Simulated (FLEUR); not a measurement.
# YbRh2: parallel and opposed starts, part 2 of 2

Does YbRh2 prefer parallel or opposed moments?

FLEUR MaX-R8.1; PBE with U = 6.7 eV, J = 0.7 eV on Yb f; all-electron FLAPW, Dirac cores, scalar-relativistic bands.

So far. Step 2 (Start 1: ferro ++): After 43 cycles the seed has died away: no moment is left.

### 3. Order 2, typed as antiferro +-

Reversing part of the moments tests the sign of the couplings between them.

inp.xml

```
<?xml version="1.0" encoding="UTF-8" standalone="no"?>
<fleurInput fleurInputVersion="0.39">
   <comment>
      YbRh2
   </comment>
   <calculationSetup>
      <cutoffs Kmax="3.6" Gmax="10.8" GmaxXC="10.8" numbands="0"/>
      <scfLoop itmax="130" minDistance="0.0001" maxIterBroyd="15" imix="Anderson" alpha="0.05" precondParam="0.0" spinf="2.0" sdNocoIR="T"/>
      <coreElectrons ctail="T" frcor="F" kcrel="0" coretail_lmax="0"/>
      <xcFunctional name="pbe" relativisticCorrections="F"/>
      <magnetism jspins="2"/>
      <soc l_soc="F" theta="0.0" phi="0.0" spav="F"/>
      <expertModes spex="0" secvar="F"/>
      <geometryOptimization l_f="F" forcealpha="1.0" forcemix="BFGS" epsdisp="0.00001" epsforce="0.00001"/>
      <ldaU l_linMix="F" mixParam="0.05" spinf="1.0"/>
   </calculationSetup>
   <cell>
      <bzIntegration valenceElectrons="108.0" mode="hist" fermiSmearingEnergy="0.00183747">
         <kPointListSelection listName="default-1"/>
         <xi:include xmlns:xi="http://www.w3.org/2001/XInclude" href="kpts.xml"> </xi:include>
      </bzIntegration>
      <xi:include xmlns:xi="http://www.w3.org/2001/XInclude" href="sym.xml"> </xi:include>
      <bulkLattice scale="1.0">
         <bravaisMatrix>
            <row-1>    0.0000000000000000     7.0222222790136000     7.0222222790136000</row-1>
            <row-2>    7.0222222790136000     0.0000000000000000     7.0222222790136000</row-2>
            <row-3>    7.0222222790136000     7.0222222790136000     0.0000000000000000</row-3>
         </bravaisMatrix>
      </bulkLattice>
   </cell>
   <atomSpecies>
      <species name="Ytterbium 1.001" element="Yb" atomicNumber="70">
         <mtSphere radius="2.8" gridPoints="925" logIncrement="0.014"/>
         <atomicCutoffs lmax="10" lnonsphr="8"/>
         <electronConfig flipSpins="F">
            <coreConfig>(1s1/2) (2s1/2) (2p1/2) (2p3/2) (3s1/2) (3p1/2) (3p3/2) (4s1/2) (3d3/2) (3d5/2) (4p1/2) (4p3/2) (4d3/2) (4d5/2)</coreConfig>
            <valenceConfig>(5s1/2) (5p1/2) (5p3/2) (6s1/2) (4f5/2) (4f7/2)</valenceConfig>
         </electronConfig>
         <energyParameters s="6" p="6" d="5" f="4"/>
         <ldaU l="3" U="6.7" J="0.7" l_amf="F"/>
         <lo type="SCLO" l="0" n="5" eDeriv="0"/>
         <lo type="SCLO" l="1" n="5" eDeriv="0"/>
      </species>
      <species name="Rhodium (Rh)" element="Rh" atomicNumber="45">
         <mtSphere radius="2.42" gridPoints="801" logIncrement="0.016"/>
         <atomicCutoffs lmax="10" lnonsphr="8"/>
         <electronConfig flipSpins="F">
            <coreConfig>(1s1/2) (2s1/2) (2p1/2) (2p3/2) (3s1/2) (3p1/2) (3p3/2) (4s1/2) (3d3/2) (3d5/2)</coreConfig>
            <valenceConfig>(4p1/2) (4p3/2) (5s1/2) (4d3/2) (4d5/2)</valenceConfig>
            <stateOccupation state="(5s1/2)" spinUp="0.500000" spinDown="0.500000"/>
            <stateOccupation state="(4d3/2)" spinUp="1.600000" spinDown="1.600000"/>
            <stateOccupation state="(4d5/2)" spinUp="2.400000" spinDown="2.400000"/>
         </electronConfig>
         <energyParameters s="5" p="5" d="4" f="4"/>
         <lo type="SCLO" l="1" n="4" eDeriv="0"/>
      </species>
   </atomSpecies>
   <atomGroups>
      <atomGroup species="Ytterbium 1.001">
         <relPos label="                   1">.0000000000 .0000000000 .0000000000</relPos>
         <force calculate="T" relaxXYZ="TTT"/>
      </atomGroup>
      <atomGroup species="Ytterbium 1.001">
         <relPos label="                   2">1.000/4.000 1.000/4.000 1.000/4.000</relPos>
         <force calculate="T" relaxXYZ="TTT"/>
      </atomGroup>
      <atomGroup species="Rhodium (Rh)">
         <relPos label="                   3">-3.000/8.000 -3.000/8.000 -3.000/8.000</relPos>
         <relPos label="                   4">1.000/8.000 -3.000/8.000 -3.000/8.000</relPos>
         <relPos label="                   5">-3.000/8.000 -3.000/8.000 1.000/8.000</relPos>
         <relPos label="                   6">-3.000/8.000 1.000/8.000 -3.000/8.000</relPos>
         <force calculate="T" relaxXYZ="TTT"/>
      </atomGroup>
   </atomGroups>
   <output dos="F" band="F" slice="F">
      <bandDOS minEnergy="-.5*Htr" maxEnergy="0.5*Htr" sigma="0.015" storeEVData="T"/>
      <plotting iplot="0" polar="F">
         <plot TwoD="T" vec1="  1.0  0.0  0.0" vec2="  0.0  1.0  0.0" vec3="  0.0  0.0  1.0" zero="  0.0  0.0  0.0" file="plot"/>
      </plotting>
      <moessbauerParams electricFieldGradient="F" isomerShift="F" coreHyperfine="F" valenceHyperfine="F"/>
   </output>
</fleurInput>
```

crystal.txt

```
YbRh2
&input film=F cartesian=F /
0.00000000000  3.71600000000  3.71600000000
3.71600000000  0.00000000000  3.71600000000
3.71600000000  3.71600000000  0.00000000000
1.8897261246
1.0 1.0 1.0

6
70 0.00000000000  0.00000000000  0.00000000000 : 1.001
70 0.25000000000  0.25000000000  0.25000000000 : -1.001
45 0.62500000000  0.62500000000  0.62500000000
45 0.12500000000  0.62500000000  0.62500000000
45 0.62500000000  0.62500000000  0.12500000000
45 0.62500000000  0.12500000000  0.62500000000

&kpt div1=6 div2=6 div3=6 gamma=T /
```

Command:

```console
OMP_NUM_THREADS=1 inpgen -f crystal.txt > inpgen.log  # inp.xml is then edited as shown
OMP_NUM_THREADS=1 mpirun -n 4 fleur_MPI > fleur.log
```

Log:

```text
[banner, memory and clock lines left out]
Welcome to FLEUR        (www.flapw.de)
      MaX-Release 8.1          (www.max-centre.eu)

 ========== k-point set info ==========
 Selected k-point list: default-1
 k-point list type: mesh
 6 x 6 x 6
 Number of k points: 16

 ------------Calculation Setup---------------------------
 Number of PE/node        :            4
 Number of OMP-threads    :            1
 k-points in parallel     :            4
 pe's per k-point         :            1
 No of k-point loops      :            4
 Eigenvalue solver        :       lapack
 Number of basis functions:          604
 Approximate size of matrices (H+S) per k-point:         0.011 GB
 Iteration:     1   Distance:      60.75909007 me/bohr^3
 Iteration:     2   Distance:      40.05050789 me/bohr^3
 Iteration:     3   Distance:      37.76496485 me/bohr^3
 Iteration:     4   Distance:      48.49991783 me/bohr^3
 Iteration:     5   Distance:      39.49084739 me/bohr^3
 Iteration:     6   Distance:      54.48626850 me/bohr^3
 Iteration:     7   Distance:      28.32028549 me/bohr^3
 Iteration:     8   Distance:       9.03373270 me/bohr^3
 Iteration:     9   Distance:       5.55181405 me/bohr^3
 Iteration:    10   Distance:       5.10608274 me/bohr^3
[... 21 iterations left out ...]
 Iteration:    32   Distance:       0.01878520 me/bohr^3
 Iteration:    33   Distance:       0.02821199 me/bohr^3
 Iteration:    34   Distance:       0.00803417 me/bohr^3
 Iteration:    35   Distance:       0.01975371 me/bohr^3
 Iteration:    36   Distance:       0.00965264 me/bohr^3
 Iteration:    37   Distance:       0.00258257 me/bohr^3
 Iteration:    38   Distance:       0.00154113 me/bohr^3
 Iteration:    39   Distance:       0.00025735 me/bohr^3
 Iteration:    40   Distance:       0.00029978 me/bohr^3
 Iteration:    41   Distance:       0.00005358 me/bohr^3

 ********************************************************************
 Run finished successfully
 Stop message:
   all done
 ********************************************************************

--- out.xml (last complete iteration) ---
<iteration numberForCurrentRun="   41" overallNumber="   41">
         [... left out ...]
         <bandgap value="0.0000005163" units="eV"/>
         <sumValenceSingleParticleEnergies value="-20.1781632653" units="Htr"/>
         <FermiEnergy value="0.3820556220" units="Htr"/>
         <valenceDensity>
            <mtCharges spin="1">
               <mtCharge atomType="1" total="11.3254940" s="1.1226229" p="3.0364400" d="0.2575286" f="6.9016293"/>
               <mtCharge atomType="2" total="11.3254942" s="1.1226228" p="3.0364401" d="0.2575285" f="6.9016296"/>
               <mtCharge atomType="3" total="6.8338533" s="0.2040540" p="3.1168427" d="3.4893307" f="0.0179936"/>
            </mtCharges>
            <mtCharges spin="2">
               <mtCharge atomType="1" total="11.3254947" s="1.1226229" p="3.0364400" d="0.2575287" f="6.9016299"/>
               <mtCharge atomType="2" total="11.3254934" s="1.1226228" p="3.0364401" d="0.2575285" f="6.9016288"/>
               <mtCharge atomType="3" total="6.8338524" s="0.2040540" p="3.1168427" d="3.4893298" f="0.0179935"/>
            </mtCharges>
            <spinDependentCharge spin="1" total="54.0000018" interstitial="4.0136004" mtSpheres="49.9864014"/>
            <spinDependentCharge spin="2" total="53.9999982" interstitial="4.0136004" mtSpheres="49.9863978"/>
            <totalCharge value="108.0000000000"/>
         </valenceDensity>
         [... left out ...]
         <magneticMomentsInMTSpheres units="muBohr">
            <globalMagMoment atomType="1" vec="0.00000   0.00000   0.00000"/>
            <localMagMoment atomType="1" vec="0.00000   0.00000   0.00000"/>
            <globalMagMoment atomType="2" vec="0.00000   0.00000   0.00000"/>
            <localMagMoment atomType="2" vec="0.00000   0.00000   0.00000"/>
            <globalMagMoment atomType="3" vec="0.00000   0.00000   0.00000"/>
            <localMagMoment atomType="3" vec="0.00000   0.00000   0.00000"/>
         </magneticMomentsInMTSpheres>
         [... left out ...]
         <totalEnergy value="   -47292.9768544341" units="Htr">
            <sumOfEigenvalues value="   -28598.3299172253">
               <coreElectrons value="-28578.1517539599"/>
               <valenceElectrons value="-20.1781632653"/>
            </sumOfEigenvalues>
            <densityCoulombPotentialIntegral value="-78332.8014855890"/>
            <densityEffectivePotentialIntegral value="-79829.0598920121"/>
            <chargeDenXCDenIntegral value="-1145.5770560025"/>
            <FockExchangeEnergyValence value="0.0000000000"/>
            <FockExchangeEnergyCore value="0.0000000000"/>
         [... left out ...]
            <dftUCorrection value="-3.0008109892"/>
            <tkbTimesEntropy value="0.0029642248"/>
            <freeEnergy value="-47292.9798186589"/>
            <extrapolationTo0K value="-47292.9783365465"/>
         </totalEnergy>
         [... left out ...]
         <ldaUDensityMatrixConvergence>
            <distance spin="1" distance="0.000003"/>
            <distance spin="2" distance="0.000003"/>
         </ldaUDensityMatrixConvergence>
         <densityConvergence units="me/bohr^3">
            <chargeDensity spin="1" distance="0.0000382446"/>
            <chargeDensity spin="2" distance="0.0000344275"/>
            <overallChargeDensity distance="0.0000492488"/>
            <spinDensity distance="0.0000535758"/>
         </densityConvergence>
      </iteration>
```

Wall time 2.2 min (4 MPI ranks of Intel Xeon Platinum 8375C at 2.90GHz (Ice Lake), shared host); peak memory 0.41 GiB; 8.7 min of CPU time.

The spin moment in the muffin-tin sphere vanishes on all atoms.

This step gave:

```
free energy                                                       : -1286907.5406 eV
program's band gap on this mesh (in a metal only a level spacing) : 5.16e-7 eV
final state                                                       : non-magnetic
```

The moments were lost under the U: either the shell is closed or low-spin here, or a magnetic state was missed.

It ends in the same state without moments as the first start; the 2.5e-4 meV a seeded atom between them is numerical noise.

### 4. Another try

A slip in the input shows what the program catches and what it lets pass.

inp.xml

```
<?xml version="1.0" encoding="UTF-8" standalone="no"?>
<fleurInput fleurInputVersion="0.39">
   <comment>
      YbRh2
   </comment>
   <calculationSetup>
      <cutoffs Kmax="3.6" Gmax="10.8" GmaxXC="10.8" numbands="0"/>
      <scfLoop itmax="75" minDistance="0.0001" maxIterBroyd="15" imix="Anderson" alpha="0.05" precondParam="0.0" spinf="2.0" sdNocoIR="T"/>
      <coreElectrons ctail="T" frcor="F" kcrel="0" coretail_lmax="0"/>
      <xcFunctional name="pbe" relativisticCorrections="F"/>
      <magnetism jspins="2"/>
      <soc l_soc="F" theta="0.0" phi="0.0" spav="F"/>
      <expertModes spex="0" secvar="F"/>
      <geometryOptimization l_f="F" forcealpha="1.0" forcemix="BFGS" epsdisp="0.00001" epsforce="0.00001"/>
      <ldaU l_linMix="F" mixParam="0.05" spinf="1.0"/>
   </calculationSetup>
   <cell>
      <bzIntegration valenceElectrons="106.0" mode="hist" fermiSmearingEnergy="0.00183747">
         <kPointListSelection listName="default-1"/>
         <xi:include xmlns:xi="http://www.w3.org/2001/XInclude" href="kpts.xml"> </xi:include>
      </bzIntegration>
      <xi:include xmlns:xi="http://www.w3.org/2001/XInclude" href="sym.xml"> </xi:include>
      <bulkLattice scale="1.0">
         <bravaisMatrix>
            <row-1>    0.0000000000000000     7.0222222790136000     7.0222222790136000</row-1>
            <row-2>    7.0222222790136000     0.0000000000000000     7.0222222790136000</row-2>
            <row-3>    7.0222222790136000     7.0222222790136000     0.0000000000000000</row-3>
         </bravaisMatrix>
      </bulkLattice>
   </cell>
   <atomSpecies>
      <species name="Ytterbium 1.001" element="Yb" atomicNumber="70">
         <mtSphere radius="2.8" gridPoints="925" logIncrement="0.014"/>
         <atomicCutoffs lmax="10" lnonsphr="8"/>
         <electronConfig flipSpins="F">
            <coreConfig>(1s1/2) (2s1/2) (2p1/2) (2p3/2) (3s1/2) (3p1/2) (3p3/2) (4s1/2) (3d3/2) (3d5/2) (4p1/2) (4p3/2) (4d3/2) (4d5/2)</coreConfig>
            <valenceConfig>(5s1/2) (5p1/2) (5p3/2) (6s1/2) (4f5/2) (4f7/2)</valenceConfig>
         </electronConfig>
         <energyParameters s="6" p="6" d="5" f="4"/>
         <ldaU l="3" U="6.7" J="0.7" l_amf="F"/>
         <lo type="SCLO" l="0" n="5" eDeriv="0"/>
         <lo type="SCLO" l="1" n="5" eDeriv="0"/>
      </species>
      <species name="Rhodium (Rh)" element="Rh" atomicNumber="45">
         <mtSphere radius="2.42" gridPoints="801" logIncrement="0.016"/>
         <atomicCutoffs lmax="10" lnonsphr="8"/>
         <electronConfig flipSpins="F">
            <coreConfig>(1s1/2) (2s1/2) (2p1/2) (2p3/2) (3s1/2) (3p1/2) (3p3/2) (4s1/2) (3d3/2) (3d5/2)</coreConfig>
            <valenceConfig>(4p1/2) (4p3/2) (5s1/2) (4d3/2) (4d5/2)</valenceConfig>
            <stateOccupation state="(5s1/2)" spinUp="0.500000" spinDown="0.500000"/>
            <stateOccupation state="(4d3/2)" spinUp="1.600000" spinDown="1.600000"/>
            <stateOccupation state="(4d5/2)" spinUp="2.400000" spinDown="2.400000"/>
         </electronConfig>
         <energyParameters s="5" p="5" d="4" f="4"/>
         <lo type="SCLO" l="1" n="4" eDeriv="0"/>
      </species>
   </atomSpecies>
   <atomGroups>
      <atomGroup species="Ytterbium 1.001">
         <relPos label="                   1">-1.000/8.000 -1.000/8.000 -1.000/8.000</relPos>
         <relPos label="                   2">1.000/8.000 1.000/8.000 1.000/8.000</relPos>
         <force calculate="T" relaxXYZ="TTT"/>
      </atomGroup>
      <atomGroup species="Rhodium (Rh)">
         <relPos label="                   3">1.000/2.000 1.000/2.000 1.000/2.000</relPos>
         <relPos label="                   4">.0000000000 1.000/2.000 1.000/2.000</relPos>
         <relPos label="                   5">1.000/2.000 1.000/2.000 .0000000000</relPos>
         <relPos label="                   6">1.000/2.000 .0000000000 1.000/2.000</relPos>
         <force calculate="T" relaxXYZ="TTT"/>
      </atomGroup>
   </atomGroups>
   <output dos="F" band="F" slice="F">
      <bandDOS minEnergy="-.5*Htr" maxEnergy="0.5*Htr" sigma="0.015" storeEVData="T"/>
      <plotting iplot="0" polar="F">
         <plot TwoD="T" vec1="  1.0  0.0  0.0" vec2="  0.0  1.0  0.0" vec3="  0.0  0.0  1.0" zero="  0.0  0.0  0.0" file="plot"/>
      </plotting>
      <moessbauerParams electricFieldGradient="F" isomerShift="F" coreHyperfine="F" valenceHyperfine="F"/>
   </output>
</fleurInput>
```

crystal.txt

```
YbRh2
&input film=F cartesian=F /
0.00000000000  3.71600000000  3.71600000000
3.71600000000  0.00000000000  3.71600000000
3.71600000000  3.71600000000  0.00000000000
1.8897261246
1.0 1.0 1.0

6
70 0.00000000000  0.00000000000  0.00000000000 : 1.001
70 0.25000000000  0.25000000000  0.25000000000 : 1.001
45 0.62500000000  0.62500000000  0.62500000000
45 0.12500000000  0.62500000000  0.62500000000
45 0.62500000000  0.62500000000  0.12500000000
45 0.62500000000  0.12500000000  0.62500000000

&kpt div1=6 div2=6 div3=6 gamma=T /
```

Log:

```text
[banner, memory and clock lines left out]
Welcome to FLEUR        (www.flapw.de)
      MaX-Release 8.1          (www.max-centre.eu)

 ========== k-point set info ==========
 Selected k-point list: default-1
 k-point list type: mesh
 6 x 6 x 6
 Number of k points: 16

 ------------Calculation Setup---------------------------
 Number of PE/node        :            4
 Number of OMP-threads    :            1
 k-points in parallel     :            4
 pe's per k-point         :            1
 No of k-point loops      :            4
 Eigenvalue solver        :       lapack
 Number of basis functions:          604
 Approximate size of matrices (H+S) per k-point:         0.005 GB
************FLEUR-Warning*****************
Error message: Starting density not charge neutral
Error occurred in subroutine: stden.f90
Hint: Your electronic configuration might be broken
Error from PE:0/4
*****************************************
Warnings not ignored. To make the warning nonfatal create a file 'JUDFT_WARN_ONLY' in the working directory or start FLEUR with the -warn_only command line option.
Memory (rank 0): 0.037 GB (peak 0.039 GB)
```

Run time: 3.1 s. Hardware: 4 MPI ranks; peak memory 0.14 GiB.

The run ended with an error.

The program's message: “Starting density not charge neutral”

The fault in the input: two valence electrons too few.

valenceElectrons must match the valence configurations of all atoms.

### 5. Energies of the orders

Free energies are divided by the number of seeded atoms.

Orders:

| start | final state | typed order kept | energy over the lowest (meV a seeded atom) | largest sphere moment (μB) | net moment (μB a primitive cell) | mesh matched | CPU time (s) |
| --- | --- | --- | --- | --- | --- | --- | --- |
| ferro ++ | non-magnetic | no | 2.49e-4 | 0 | 5.38e-5 | yes | 361.5 |
| antiferro +- | non-magnetic | no | 0 | 0 | 0 | yes | 520.8 |

### 6. What came out

- lowest state found: non-magnetic (typed antiferro +-)
- largest site spin moment: 0 μB

In words: The lowest state carries no moment above 0.15 μB, and no start kept one. Only 2 starts were tried; other patterns of signs, canted and longer-period orders were not.

[Logs and program files are shortened in this print: banners, set-up blocks, solver, clock and traceback lines can be left out without a mark of their own.]

[Logs are printed without paths, hosts, clocks, repeated set-up lines and the standing remarks that a program may print on its own settings, such as how far it seeks lower states.]

[Hosts, paths, dates, database ids (printed as entryN), source tags and the programs' standing remarks are cut or masked in the printed files.]

[Where a cell is said to come from a database of computed structures, the database is the Materials Project.]
